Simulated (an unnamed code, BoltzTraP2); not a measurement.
# Carriers in MgI2

Aim: where do the bands of MgI2 have their extrema, how heavy are electrons and holes, and what Seebeck coefficient follows?

Main program and level: unnamed code; DFT LDA, scalar-relativistic, plane waves, PAW.

The database entry behind the starting cell has ideal inner coordinates that were not refined, so it need not match the best structure at ambient conditions.

## Step 1: The structure

It takes space group P-3m1 (No. 164, trigonal). The conventional cell has a = 4.140 Å, b = 4.140 Å, c = 6.880 Å, α = 90.00°, β = 90.00°, γ = 120.00°. Mg has 6 I at 2.94 Å nearest. I has 3 Mg at 2.94 Å nearest. Farther neighbours and most contacts between anions are not listed.

## Step 2: A first look on a coarse mesh

A coarse mesh with broad smearing shows cheaply whether there is a gap and how far the cell is from rest. The later settings follow from it.

File input.yaml:

```yaml
crystal:
  lattice:
    - [4.14, 0.0, 0.0]
    - [-2.07, 3.585345, 0.0]
    - [0.0, 0.0, 6.88]
  atoms:
    - { symbol: Mg, position: [0.0, 0.0, 0.0] }
    - { symbol: I, position: [0.333333, 0.666667, 0.25] }
    - { symbol: I, position: [0.666667, 0.333333, 0.75] }
kpoints:
  mp_grid: { grid: [6, 6, 4] }
hamiltonian:
  xc: lda
scf:
  occupations: { method: gaussian, width: 0.05 }
output:
  forces: true
  stress: true
  eigenvalues: true
```

Started as:

```bash
dft run input.yaml --threads 2 --pin off --max-ram 5120MiB --backend cpu --events-out ev --progress --plain --runs-dir out
```

Numbers of over 12 decimals in the logs are rounded to 6 here.

Log:

```text
Warning: the atoms were moved onto the symmetric positions of the space group found under crystal.symmetry.tolerance 1.0e-5 (fractional; no operation is sought that the atoms, as they stand in a round, miss by more than twice it, and no atom is moved by as much as it), and the run uses the moved positions. Before a round's move an operation carried an atom to 4.14e-6 Å from where it should land, the largest such dist [...]
Engine: dft, x86_64-unknown-linux-gnu
Pseudopotentials: kind: paw
Pseudopotential: Mg, paw, valence charge 10, recommended cutoff 420 eV (normal), Mg.paw
Pseudopotential: I, paw, valence charge 17, recommended cutoff 420 eV (normal), I.paw
Functional definition: SPW92
  exchange = slater_x
  correlation = pw_c
Crystal: 3 atoms, lattice volume = 102.122 Å³
Basis set: ecut = 420 eV, 1979 PW (Γ)
Bands: 27, of which v1, the nominal top of the filled ones, is band 22 counted from 1 (21 counted from 0)
Symmetry: 12 space group operations
Space group: P-3m1 (ITA 164), of the structure as read, at distance tolerance 4.7e-5 Å
k-points: 24 of 144
Non-local potential: Mg, projectors of the file, l = 0: 3, l = 1: 2, l = 2: 1
Non-local potential: I, projectors of the file, l = 0: 2, l = 1: 2, l = 2: 2, l = 3: 2
PAW form: soft (Blöchl's): semilocal exchange-correlation on the pseudo side does not see the compensation charge
PAW frozen core: Mg, regenerated for the run's functional, and the local potential with it (the file was generated under x = pbe(κ = 0.804, μ = 0.219515), c = pbe(β = 0.066725))
PAW frozen core: I, regenerated for the run's functional, and the local potential with it (the file was generated under x = pbe(κ = 0.804, μ = 0.219515), c = pbe(β = 0.066725))
PAW one-centre angular grid: Mg, 110 points (default); XC on 64 Gauss nodes
PAW one-centre angular grid: I, 590 points (default); XC on 64 Gauss nodes
Initial density: superposition of atomic densities (neutral atoms: chi_scale 0, normalization atom), corrected by the library's trained network
Initial wavefunctions: pseudopotential atomic-orbital guess
Functional: x = slater, c = lda
SCF iter   1: F=—  HF=-16616.495594 eV  |F-HF|=—  |Δ(HF+E_count)|=         —  Δρ=4.67e-3  dr2=7.26e-3  ethr=1.77e-3  ⟨swp⟩=7.3  Hψ=3165  notcnv=0
preconditioner: auto → Resta (q_TF=auto, 2.371 Å⁻¹)  ε∞=3.1  [insulator: Δε(μ)=3.325 eV  Ē_g=10.035 eV  σ=0.050 eV  W_gap=1.00  n_scr=22 (ndim 8)  ℏωp=14.7 eV  f_vac=0.077  D(μ)=0.00/eV (n_scr^D=0)  ε∞_Penn≈3.1]
SCF iter   2: F=—  HF=-16616.491184 eV  |F-HF|=—  |Δ(HF+E_count)|=   4.41e-3  Δρ=2.23e-3  dr2=2.24e-3  ethr=1.65e-5  ⟨swp⟩=2.0  Hψ=1416  notcnv=0  defer=12
SCF iter   3: F=—  HF=-16616.490823 eV  |F-HF|=—  |Δ(HF+E_count)|=   3.61e-4  Δρ=4.99e-4  dr2=2.23e-4  ethr=5.10e-6  ⟨swp⟩=2.0  Hψ=1108  notcnv=0
automatic band count: iteration 3 solves 26 bands in place of 27: the levels show a gap, and the empty bands left out lie too high to hold charge; the band table lists the bands solved (type scf.n_extra_bands for more)
SCF iter   4: F=—  HF=-16616.490792 eV  |F-HF|=—  |Δ(HF+E_count)|=   3.10e-5  Δρ=1.52e-4  dr2=2.21e-5  ethr=5.07e-7  ⟨swp⟩=3.0  Hψ=1136  notcnv=0
SCF iter   5: F=—  HF=-16616.490792 eV  |F-HF|=—  |Δ(HF+E_count)|=   2.13e-7  Δρ=2.44e-5  dr2=8.39e-7  ethr=5.02e-8  ⟨swp⟩=1.1  Hψ=651  notcnv=0
SCF iter   6: F=-16616.490792 eV  HF=-16616.490792 eV  |F-HF|=1.02e-8  |Δ(HF+E_count)|=   1.59e-7  Δρ=9.66e-6  dr2=9.16e-8  ethr=2.27e-10  ⟨swp⟩=7.8  Hψ=2729  notcnv=0
SCF 1 converged in 6 iterations: F = -16616.490792 eV  dr2 = 9.16e-8
  greatest PAW one-centre occupation: 1.000 electrons in one spin orbital (limit 2), on the Mg atom at site 0 (counted from 0), in its partial waves of l = 0
SCF converged after 6 iterations
Free energy (F): -16616.490792 eV
Harris-Foulkes:  -16616.490792 eV  (|F-HF|=1.02e-8)
Internal energy: -16616.490792 eV  (E = F + TS)
E sigma→0 (E₀):  -16616.490792 eV
Fermi energy:    6.371322 eV
--- Per-component energies (eV) ---
  E_band       = -1130.795467
  E_kinetic    = 455.723371
  E_local      = -5745.456916  (includes V_loc(G=0)·N_el)
  E_nonlocal   = -75.007867
  E_hartree    = 2699.440869
  E_xc         = -283.494278
  E_vxc        = -294.891416  (∫ρ·V_xc dr)
  E_paw        = -9592.156172  (= ΣΔE_a)
  E_vpaw       = -870.041230  (= ΣTr[D̂ρ^β])
  E_aug_tail   = 0.000132  (compensation charges beyond the density's cutoff)
  E_ewald      = -4077.252840
  E_core_change = 1.712909  (= ΣΔE_core)
  E_smearing   = -0.000000  (= −TS)
  E_closure    = -0.000000  (closes the sum)
  Σ components = -16616.490792   (vs F -16616.490792, Δ=0.00e0)
--- Forces (eV/Å), atoms counted from 1 ---
  atom   1  Mg     0.00000000     0.00000000     0.00000000
  atom   2  I     -0.00000000    -0.00000000    -0.37533313
  atom   3  I      0.00000000     0.00000000     0.37533313
  max |Σ_I F_I| component: 9.25e-18 eV/Å
--- Stress (GPa, compression-positive) ---
       -1.808422       0.000000      -0.000000
        0.000000      -1.808422      -0.000000
       -0.000000      -0.000000      -2.389179
  P = ⅓ Tr σ = -2.0020 GPa (-20.020 kbar)
--- Band table (eV; the first three rows and the last of 24) ---
  k-point 0: bands = [... 18 lower, 4.3425, 4.6862, 4.7082, 4.7082, 8.0744, 9.4022, 11.4324, 11.4324]
  k-point 1: bands = [... 18 lower, 4.3889, 4.3889, 4.6598, 4.6598, 8.6725, 9.4466, 11.3235, 11.3235]
  k-point 2: bands = [... 18 lower, 4.4668, 4.4668, 4.5799, 4.5799, 9.2156, 9.4524, 11.2333, 11.2333]
  k-point 23: bands = [... 18 lower, 1.9482, 2.4389, 4.1532, 4.1532, 9.2710, 10.1674, 10.1674, 11.7226]
```

It took 0.67 s on 2 threads of AMD EPYC 9R45, shared host; peak memory 0.42 GiB.

This step gave:

* free energy: -16616.4908 eV
* pressure: -2.002 GPa
* energy per atom: -5538.8303 eV
* volume per atom: 34.04 Å³
* VBM k: 0, 0, 0
* CBM k: 0, -0.5, -0.5
* gap on the ground-state mesh: 3.327 eV
* direct gap on the ground-state mesh: 3.366 eV

Force by atom:

```
atom  x (eV/Å)  y (eV/Å)  z (eV/Å)   size
 Mg1     0.000     0.000     0.000  0.000
  I2     0.000     0.000    -0.375  0.375
  I3     0.000     0.000     0.375  0.375
```

The cell starts stretched (-2.0 GPa), and the mesh shows a gap of 3.33 eV.

## Step 3: The cell as tabulated

The cell keeps its given size, so that the results do not carry the functional's error in volume. The ions relax in it.

Edit input.yaml of step 2 so:

```diff
@@ -14,3 +14,3 @@
 scf:
-  occupations: { method: gaussian, width: 0.05 }
+  occupations: { method: gaussian, width: 0.02 }
 output:
@@ -19 +19,6 @@
   eigenvalues: true
+  populations: true
+relax:
+  adjacent_minimum: "off"
+  f_tol: 0.001
+  max_steps: 60
```

Log:

```text
[...]
Warning: output.stress: scf.convergence.dr2_threshold = 1e-9 eV (the default of a walk held to its f_tol) is looser than the 3e-10 eV advised for a printed stress (1e-10 eV for each atom of the cell: 3). What an SCF threshold leaves in a stress goes as its square root, and in the free energy as the threshold itself, and one threshold admits the most on a small cell: [figures from the program's tests cut] Every solve  [...]
[...]
Crystal: 3 atoms, lattice volume = 102.122 Å³
Basis set: ecut = 420 eV, 1979 PW (Γ)
Bands: 27, of which v1, the nominal top of the filled ones, is band 22 counted from 1 (21 counted from 0)
Symmetry: 12 space group operations
[...]
k-points: 24 of 144
[...]
SCF iter   1: F=—  HF=-16616.495594 eV  |F-HF|=—  |Δ(HF+E_count)|=         —  Δρ=4.67e-3  dr2=7.26e-3  ethr=1.77e-3  ⟨swp⟩=8.0  Hψ=3296  notcnv=0
[...]
SCF iter   6: F=-16616.490792 eV  HF=-16616.490792 eV  |F-HF|=6.69e-9  |Δ(HF+E_count)|=   1.40e-7  Δρ=9.83e-6  dr2=9.27e-8  ethr=2.27e-10  ⟨swp⟩=10.0  Hψ=3062  notcnv=0
SCF 1 converged in 6 iterations: F = -16616.490792 eV  dr2 = 9.27e-8
[...]
relax step   1: F+E_penalty+E_count = -16616.49079220 eV  Δ(F+E_penalty+E_count) = +0.000e0 eV  max|allowed force component| = 3.753e-1 eV/Å  Δτ_max = 0.0000 Å  (6 SCF iters, dr2 threshold 1.00e-7 eV, accepted)
[...]
iter 1 solved again at ethr=5.15e-5 eV; its pass at ethr=3.10e-3 eV (dr2=2.26e-2 eV) is discarded
[...]
SCF iter   5: F=-16616.509046 eV  HF=-16616.509046 eV  |F-HF|=1.13e-7  |Δ(HF+E_count)|=   5.55e-7  Δρ=2.05e-5  dr2=4.90e-7  ethr=2.00e-8  ⟨swp⟩=11.0  Hψ=2843  notcnv=0
SCF 2 converged in 5 iterations: F = -16616.509046 eV  dr2 = 4.90e-7
relax step   2: F+E_penalty+E_count = -16616.50904575 eV  Δ(F+E_penalty+E_count) = -1.825e-2 eV  max|allowed force component| = 2.437e-1 eV/Å  Δτ_max = 0.1232 Å  (5 SCF iters, dr2 threshold 8.80e-6 eV, accepted)
SCF iter   1: F=—  HF=-16616.521062 eV  |F-HF|=—  |Δ(HF+E_count)|=         —  Δρ=1.89e-3  dr2=3.28e-3  ethr=6.68e-5  ⟨swp⟩=5.5  Hψ=1915  notcnv=0  defer=24
[...]
SCF iter   4: F=-16616.520095 eV  HF=-16616.520095 eV  |F-HF|=3.06e-7  |Δ(HF+E_count)|=   1.08e-5  Δρ=5.07e-5  dr2=2.86e-6  ethr=8.44e-9  ⟨swp⟩=10.1  Hψ=3192  notcnv=0
SCF 3 converged in 4 iterations: F = -16616.520095 eV  dr2 = 2.86e-6
relax step   3: F+E_penalty+E_count = -16616.52009496 eV  Δ(F+E_penalty+E_count) = -1.105e-2 eV  max|allowed force component| = 2.254e-2 eV/Å  Δτ_max = 0.0505 Å  (4 SCF iters, dr2 threshold 3.71e-6 eV, accepted)
[...]
relax step   4: F+E_penalty+E_count = -16616.52019123 eV  Δ(F+E_penalty+E_count) = -9.626e-5 eV  max|allowed force component| = 6.463e-4 eV/Å  Δτ_max = 0.0042 Å  (4 SCF iters, dr2 threshold 3.17e-8 eV, accepted)
[...]
SCF iter   3: F=-16616.520191 eV  HF=-16616.520191 eV  |F-HF|=2.18e-11  |Δ(HF+E_count)|=  9.09e-11  Δρ=2.55e-7  dr2=1.01e-10  ethr=2.27e-12  ⟨swp⟩=4.2  Hψ=2002  notcnv=0
SCF 5 converged in 3 iterations: F = -16616.520191 eV  dr2 = 1.01e-10
relax step   5: F+E_penalty+E_count = -16616.52019123 eV  Δ(F+E_penalty+E_count) = -8.367e-10 eV  max|allowed force component| = 6.660e-4 eV/Å  Δτ_max = 0.0000 Å  (3 SCF iters, accepted)
SCF converged after 3 iterations
Free energy (F): -16616.520191 eV
[...]
Internal energy: -16616.520191 eV  (E = F + TS)
E sigma→0 (E₀):  -16616.520191 eV
Fermi energy:    6.396614 eV
[...]
--- Forces (eV/Å), atoms counted from 1 ---
  atom   1  Mg     0.00000000     0.00000000     0.00000000
  atom   2  I     -0.00000000     0.00000000    -0.00066595
  atom   3  I      0.00000000    -0.00000000     0.00066595
  max |Σ_I F_I| component: 4.63e-18 eV/Å
--- Stress (GPa, compression-positive) ---
       -1.057036       0.000000      -0.000000
       -0.000000      -1.057036      -0.000000
       -0.000000      -0.000000      -0.622954
  P = ⅓ Tr σ = -0.9123 GPa (-9.123 kbar)
--- Band table (eV; the first three rows and the last of 24) ---
  k-point 0: bands = [... 18 lower, 4.2177, 4.6095, 4.6095, 4.6960, 8.2038, 9.3016, 11.3088, 11.3088, ... 1 higher]
  k-point 1: bands = [... 18 lower, 4.2558, 4.2558, 4.5698, 4.5698, 8.7347, 9.3505, 11.2159, 11.2159, ... 1 higher]
  k-point 2: bands = [... 18 lower, 4.3076, 4.3076, 4.5163, 4.5163, 9.1929, 9.3823, 11.1365, 11.1365, ... 1 higher]
  k-point 23: bands = [... 18 lower, 1.8476, 2.4381, 4.1332, 4.1332, 9.4721, 10.3975, 10.3975, 11.8854, ... 1 higher]
--- Relaxed structure (5 steps of the walk, 5 accepted, 0 SCFs on fresh bases) ---
  F+E_penalty+E_count = -16616.52019123 eV   max|allowed force component| = 6.660e-4 eV/Å
  atoms:
    - { symbol: Mg, position: [0, 0, 0.0] }
    - { symbol: I, position: [0.333333, 0.666667, 0.238822] }
    - { symbol: I, position: [0.666667, 0.333333, 0.761178] }
--- Löwdin populations: 3 sites ---
  site symbol       q [e]
     0     Mg      8.6427
     1      I     17.5628
     2      I     17.5628
  spilling = 0.005267 (of n_electrons = 44.000000)
```

Run time: 3 s. Hardware: 2 threads; peak memory 0.45 GiB.

Relaxation path:

```csv
step,energy less that of the first step (eV),largest force component (eV/Å)
1,0.0000,0.3753
2,-0.0183,0.2437
3,-0.0293,0.0225
4,-0.0294,0.0006
5,-0.0294,0.0007
```

The run keeps the 12 symmetry operations that it works with, so distortions that break them were not tested.

The atoms that moved most (Å):

| atom | dx | dy | dz | length |
| --- | --- | --- | --- | --- |
| I2 | 0.000 | 0.000 | -0.077 | 0.077 |
| I3 | 0.000 | 0.000 | 0.077 | 0.077 |

The relaxed structure:

```
Mg I
1.0
     4.14000    0.00000    0.00000
    -2.07000    3.58535    0.00000
     0.00000    0.00000    6.88000
Mg I
1 2
Cartesian
  0.0000 0.0000 0.0000
  0.0000 2.3902 1.6431
  2.0700 1.1951 5.2369
```

This step gave:

```
free energy                         : -16616.5202 eV
pressure                            : -0.9123 GPa
energy per atom                     : -5538.8401 eV
CBM k                               : 0, -0.5, 0.25
gap on the ground-state mesh        : 3.402 eV
direct gap on the ground-state mesh : 3.508 eV
```

The relaxation ends 9.8 meV an atom lower, with a largest force component of 6.7e-4 eV/Å.

## Step 4: Bands over the whole zone

A mesh of 18×18×8 points at fixed density shows where the extrema lie and feeds the interpolation.

File input.yaml:

```yaml
crystal:
  lattice:
    - [4.1399999009, 0.0, 0.0]
    - [-2.0699999504, 3.5853450858, 0.0]
    - [0.0, 0.0, 6.88]
  atoms:
    - { symbol: Mg, position: [0.0, 0.0, 0.0] }
    - { symbol: I, position: [0.3333333333, 0.6666666667, 0.2388216025] }
    - { symbol: I, position: [0.6666666667, 0.3333333333, 0.7611783975] }
kpoints:
  mp_grid: { grid: [6, 6, 4] }
  band_path:
    path:
      - [[0.0, 0.0, 0.0], [0.5, 0.0, 0.0], [0.33333333, 0.33333333, 0.0], [0.0, 0.0, 0.0], [0.0, 0.0, 0.5], [0.5, 0.0, 0.5], [0.33333333, 0.33333333, 0.5], [0.0, 0.0, 0.5]]
      - [[0.5, 0.0, 0.5], [0.5, 0.0, 0.0]]
      - [[0.33333333, 0.33333333, 0.5], [0.33333333, 0.33333333, 0.0]]
    npoints: 8
hamiltonian:
  xc: lda
scf:
  occupations: { method: gaussian, width: 0.01 }
  n_extra_bands: 9
output:
  eigenvalues: true
  boltztrap: { nscf_kmesh: [18, 18, 8] }
checkpoint:
  read: start.run
  write: ck
  compress: false
  write_wavefunctions: false
  write_every: 100000
```

Log:

```text
[...]
Crystal: 3 atoms, lattice volume = 102.122 Å³
Basis set: ecut = 420 eV, 1979 PW (Γ)
Bands: 31, of which v1, the nominal top of the filled ones, is band 22 counted from 1 (21 counted from 0)
Symmetry: 12 space group operations
[...]
k-points: 24 of 144
[...]
SCF iter   1: F=—  HF=-16616.520191 eV  |F-HF|=—  |Δ(HF+E_count)|=         —  Δρ=8.87e-7  dr2=4.65e-10  ethr=8.77e-7  ⟨swp⟩=3.5  Hψ=5836  notcnv=0
eigensolver tolerance schedule: the retry pair's looser diagonalisation over-reported the residual by 829879.26 of it (diagonalisation noise at an unbounded share of the residual, at the tolerance the schedule requests for it); recorded, not acted on — ethr = c·dr2/N_el stays at c = 1.0e-1
[...]
SCF iter   2: F=—  HF=-16616.520191 eV  |F-HF|=—  |Δ(HF+E_count)|=   3.17e-7  Δρ=6.24e-7  dr2=3.01e-10  ethr=1.06e-12  ⟨swp⟩=7.2  Hψ=3432  notcnv=0
SCF iter   3: F=-16616.520191 eV  HF=-16616.520191 eV  |F-HF|=1.60e-10  |Δ(HF+E_count)|=  1.60e-10  Δρ=3.76e-7  dr2=1.24e-10  ethr=1.00e-12  ⟨swp⟩=1.0  Hψ=1854  notcnv=0
SCF 1 converged in 3 iterations: F = -16616.520191 eV  dr2 = 1.24e-10
[...]
NSCF: frozen V_eff on 75 k-points
[...]
SCF converged after 3 iterations
Free energy (F): -16616.520191 eV
[...]
Internal energy: -16616.520191 eV  (E = F + TS)
E sigma→0 (E₀):  -16616.520191 eV
Fermi energy:    6.396693 eV
[...]
--- Band table (eV; the first three rows and the last of 24) ---
  k-point 0: bands = [... 18 lower, 4.2177, 4.6095, 4.6095, 4.6960, 8.2038, 9.3016, 11.3088, 11.3088, ... 5 higher]
  k-point 1: bands = [... 18 lower, 4.2558, 4.2558, 4.5698, 4.5698, 8.7347, 9.3505, 11.2159, 11.2159, ... 5 higher]
  k-point 2: bands = [... 18 lower, 4.3076, 4.3076, 4.5163, 4.5163, 9.1929, 9.3823, 11.1365, 11.1365, ... 5 higher]
  k-point 23: bands = [... 18 lower, 1.8476, 2.4381, 4.1332, 4.1332, 9.4721, 10.3975, 10.3975, 11.8854, ... 5 higher]
```

Wall time 5.8 s (2 threads); peak memory 0.65 GiB.

Electronic bands along the path, in eV, zero at the Fermi level of the run; v1 is the highest filled band, c1 the lowest empty one:

| point | v4 | v3 | v2 | v1 | c1 | c2 | c3 | c4 |
| --- | --- | --- | --- | --- | --- | --- | --- | --- |
| Γ | -2.18 | -1.79 | -1.79 | -1.70 | 1.81 | 2.90 | 4.91 | 4.91 |
| halfway | -3.29 | -2.74 | -1.94 | -1.94 | 2.68 | 3.60 | 4.59 | 5.40 |
| M | -3.58 | -3.14 | -2.62 | -2.18 | 1.80 | 3.50 | 3.73 | 5.24 |
| halfway | -3.71 | -3.48 | -2.76 | -2.66 | 2.21 | 4.09 | 4.56 | 5.37 |
| K | -4.18 | -3.65 | -2.93 | -2.93 | 2.13 | 5.71 | 5.71 | 5.73 |
| halfway | -3.85 | -2.73 | -2.41 | -2.00 | 2.97 | 4.28 | 4.70 | 5.07 |
| Γ | -2.18 | -1.79 | -1.79 | -1.70 | 1.81 | 2.90 | 4.91 | 4.91 |
| halfway | -2.14 | -2.14 | -1.83 | -1.83 | 2.34 | 2.95 | 4.82 | 4.82 |
| A | -2.09 | -2.09 | -1.88 | -1.88 | 2.80 | 2.99 | 4.74 | 4.74 |
| halfway | -2.87 | -2.64 | -2.61 | -2.13 | 2.54 | 3.82 | 4.65 | 5.48 |
| L | -2.98 | -2.87 | -2.51 | -2.40 | 1.72 | 3.37 | 3.89 | 4.29 |
| halfway | -3.79 | -3.36 | -2.38 | -2.29 | 2.43 | 3.81 | 4.30 | 5.06 |
| H | -4.55 | -3.96 | -2.26 | -2.26 | 3.08 | 4.00 | 4.00 | 5.49 |
| halfway | -3.28 | -2.74 | -2.50 | -2.36 | 2.87 | 4.05 | 4.83 | 5.24 |
| A | -2.09 | -2.09 | -1.88 | -1.88 | 2.80 | 2.99 | 4.74 | 4.74 |
| jump to L | -2.98 | -2.87 | -2.51 | -2.40 | 1.72 | 3.37 | 3.89 | 4.29 |
| halfway | -3.29 | -3.07 | -2.47 | -2.28 | 1.70 | 3.23 | 4.30 | 4.91 |
| M | -3.58 | -3.14 | -2.62 | -2.18 | 1.80 | 3.50 | 3.73 | 5.24 |
| jump to H | -4.55 | -3.96 | -2.26 | -2.26 | 3.08 | 4.00 | 4.00 | 5.49 |
| halfway | -4.40 | -3.80 | -2.58 | -2.58 | 2.54 | 4.64 | 4.64 | 5.73 |
| K | -4.18 | -3.65 | -2.93 | -2.93 | 2.13 | 5.71 | 5.71 | 5.73 |

The path shows an indirect gap of 3.39 eV (valence top at Γ, conduction bottom between L and M). The least direct gap is 3.51 eV.

## Step 5: Search between mesh points

An extremum need not lie on a mesh point. Small steps around each candidate give slope and curvature, and a Newton step moves towards the true extremum.

input.yaml, the sections that differ from step 4:

```yaml
kpoints:
  mp_grid: { grid: [6, 6, 4] }
output:
  eigenvalues: true
  eigenstates:
    kpoints:
      - [0.0, -0.5, 0.375]
      - [0.032075015, -0.516037507, 0.375]
      - [0.0, -0.472222222, 0.375]
      - [0.0, -0.5, 0.428303408]
      - [0.022680461, -0.491698375, 0.375]
      - [0.022680461, -0.530982085, 0.375]
      - [0.022680461, -0.51134023, 0.412691201]
      - [0.022680461, -0.51134023, 0.337308799]
      - [0.0, -0.480358145, 0.412691201]
      - [0.0, -0.480358145, 0.337308799]
      - [-0.032075015, -0.483962493, 0.375]
      - [0.0, -0.527777778, 0.375]
      - [0.0, -0.5, 0.321696592]
      - [-0.022680461, -0.508301625, 0.375]
      - [-0.022680461, -0.469017915, 0.375]
      - [-0.022680461, -0.48865977, 0.337308799]
      - [-0.022680461, -0.48865977, 0.412691201]
      - [0.0, -0.519641855, 0.337308799]
      - [0.0, -0.519641855, 0.412691201]
# crystal, hamiltonian, scf, checkpoint: as in step 4
```

Log:

```text
[...]
Crystal: 3 atoms, lattice volume = 102.122 Å³
Basis set: ecut = 420 eV, 1979 PW (Γ)
Bands: 31, of which v1, the nominal top of the filled ones, is band 22 counted from 1 (21 counted from 0)
Symmetry: 12 space group operations
[...]
k-points: 24 of 144
[...]
SCF iter   3: F=-16616.520191 eV  HF=-16616.520191 eV  |F-HF|=1.60e-10  |Δ(HF+E_count)|=  1.60e-10  Δρ=3.76e-7  dr2=1.24e-10  ethr=1.00e-12  ⟨swp⟩=1.0  Hψ=1854  notcnv=0
SCF 1 converged in 3 iterations: F = -16616.520191 eV  dr2 = 1.24e-10
[...]
SCF converged after 3 iterations
Free energy (F): -16616.520191 eV
[...]
Internal energy: -16616.520191 eV  (E = F + TS)
E sigma→0 (E₀):  -16616.520191 eV
Fermi energy:    6.396693 eV
[...]
--- Band table (eV; the first three rows and the last of 24) ---
  k-point 0: bands = [... 18 lower, 4.2177, 4.6095, 4.6095, 4.6960, 8.2038, 9.3016, 11.3088, 11.3088, ... 5 higher]
  k-point 1: bands = [... 18 lower, 4.2558, 4.2558, 4.5698, 4.5698, 8.7347, 9.3505, 11.2159, 11.2159, ... 5 higher]
  k-point 2: bands = [... 18 lower, 4.3076, 4.3076, 4.5163, 4.5163, 9.1929, 9.3823, 11.1365, 11.1365, ... 5 higher]
  k-point 23: bands = [... 18 lower, 1.8476, 2.4381, 4.1332, 4.1332, 9.4721, 10.3975, 10.3975, 11.8854, ... 5 higher]
```

Run time: 1.1 s. Hardware: 2 threads; peak memory 0.42 GiB.

(Part 1 of 3 ends here.)

[Launcher and loader lines and one remark on files are left out of these logs.]

[Logs are printed without paths, hosts, clocks, repeated set-up lines and the standing remarks that a program may print on its own settings, such as how far it seeks lower states.]

[Hosts, paths, dates, database ids (printed as entryN), source tags and the programs' standing remarks are cut or masked in the printed files.]
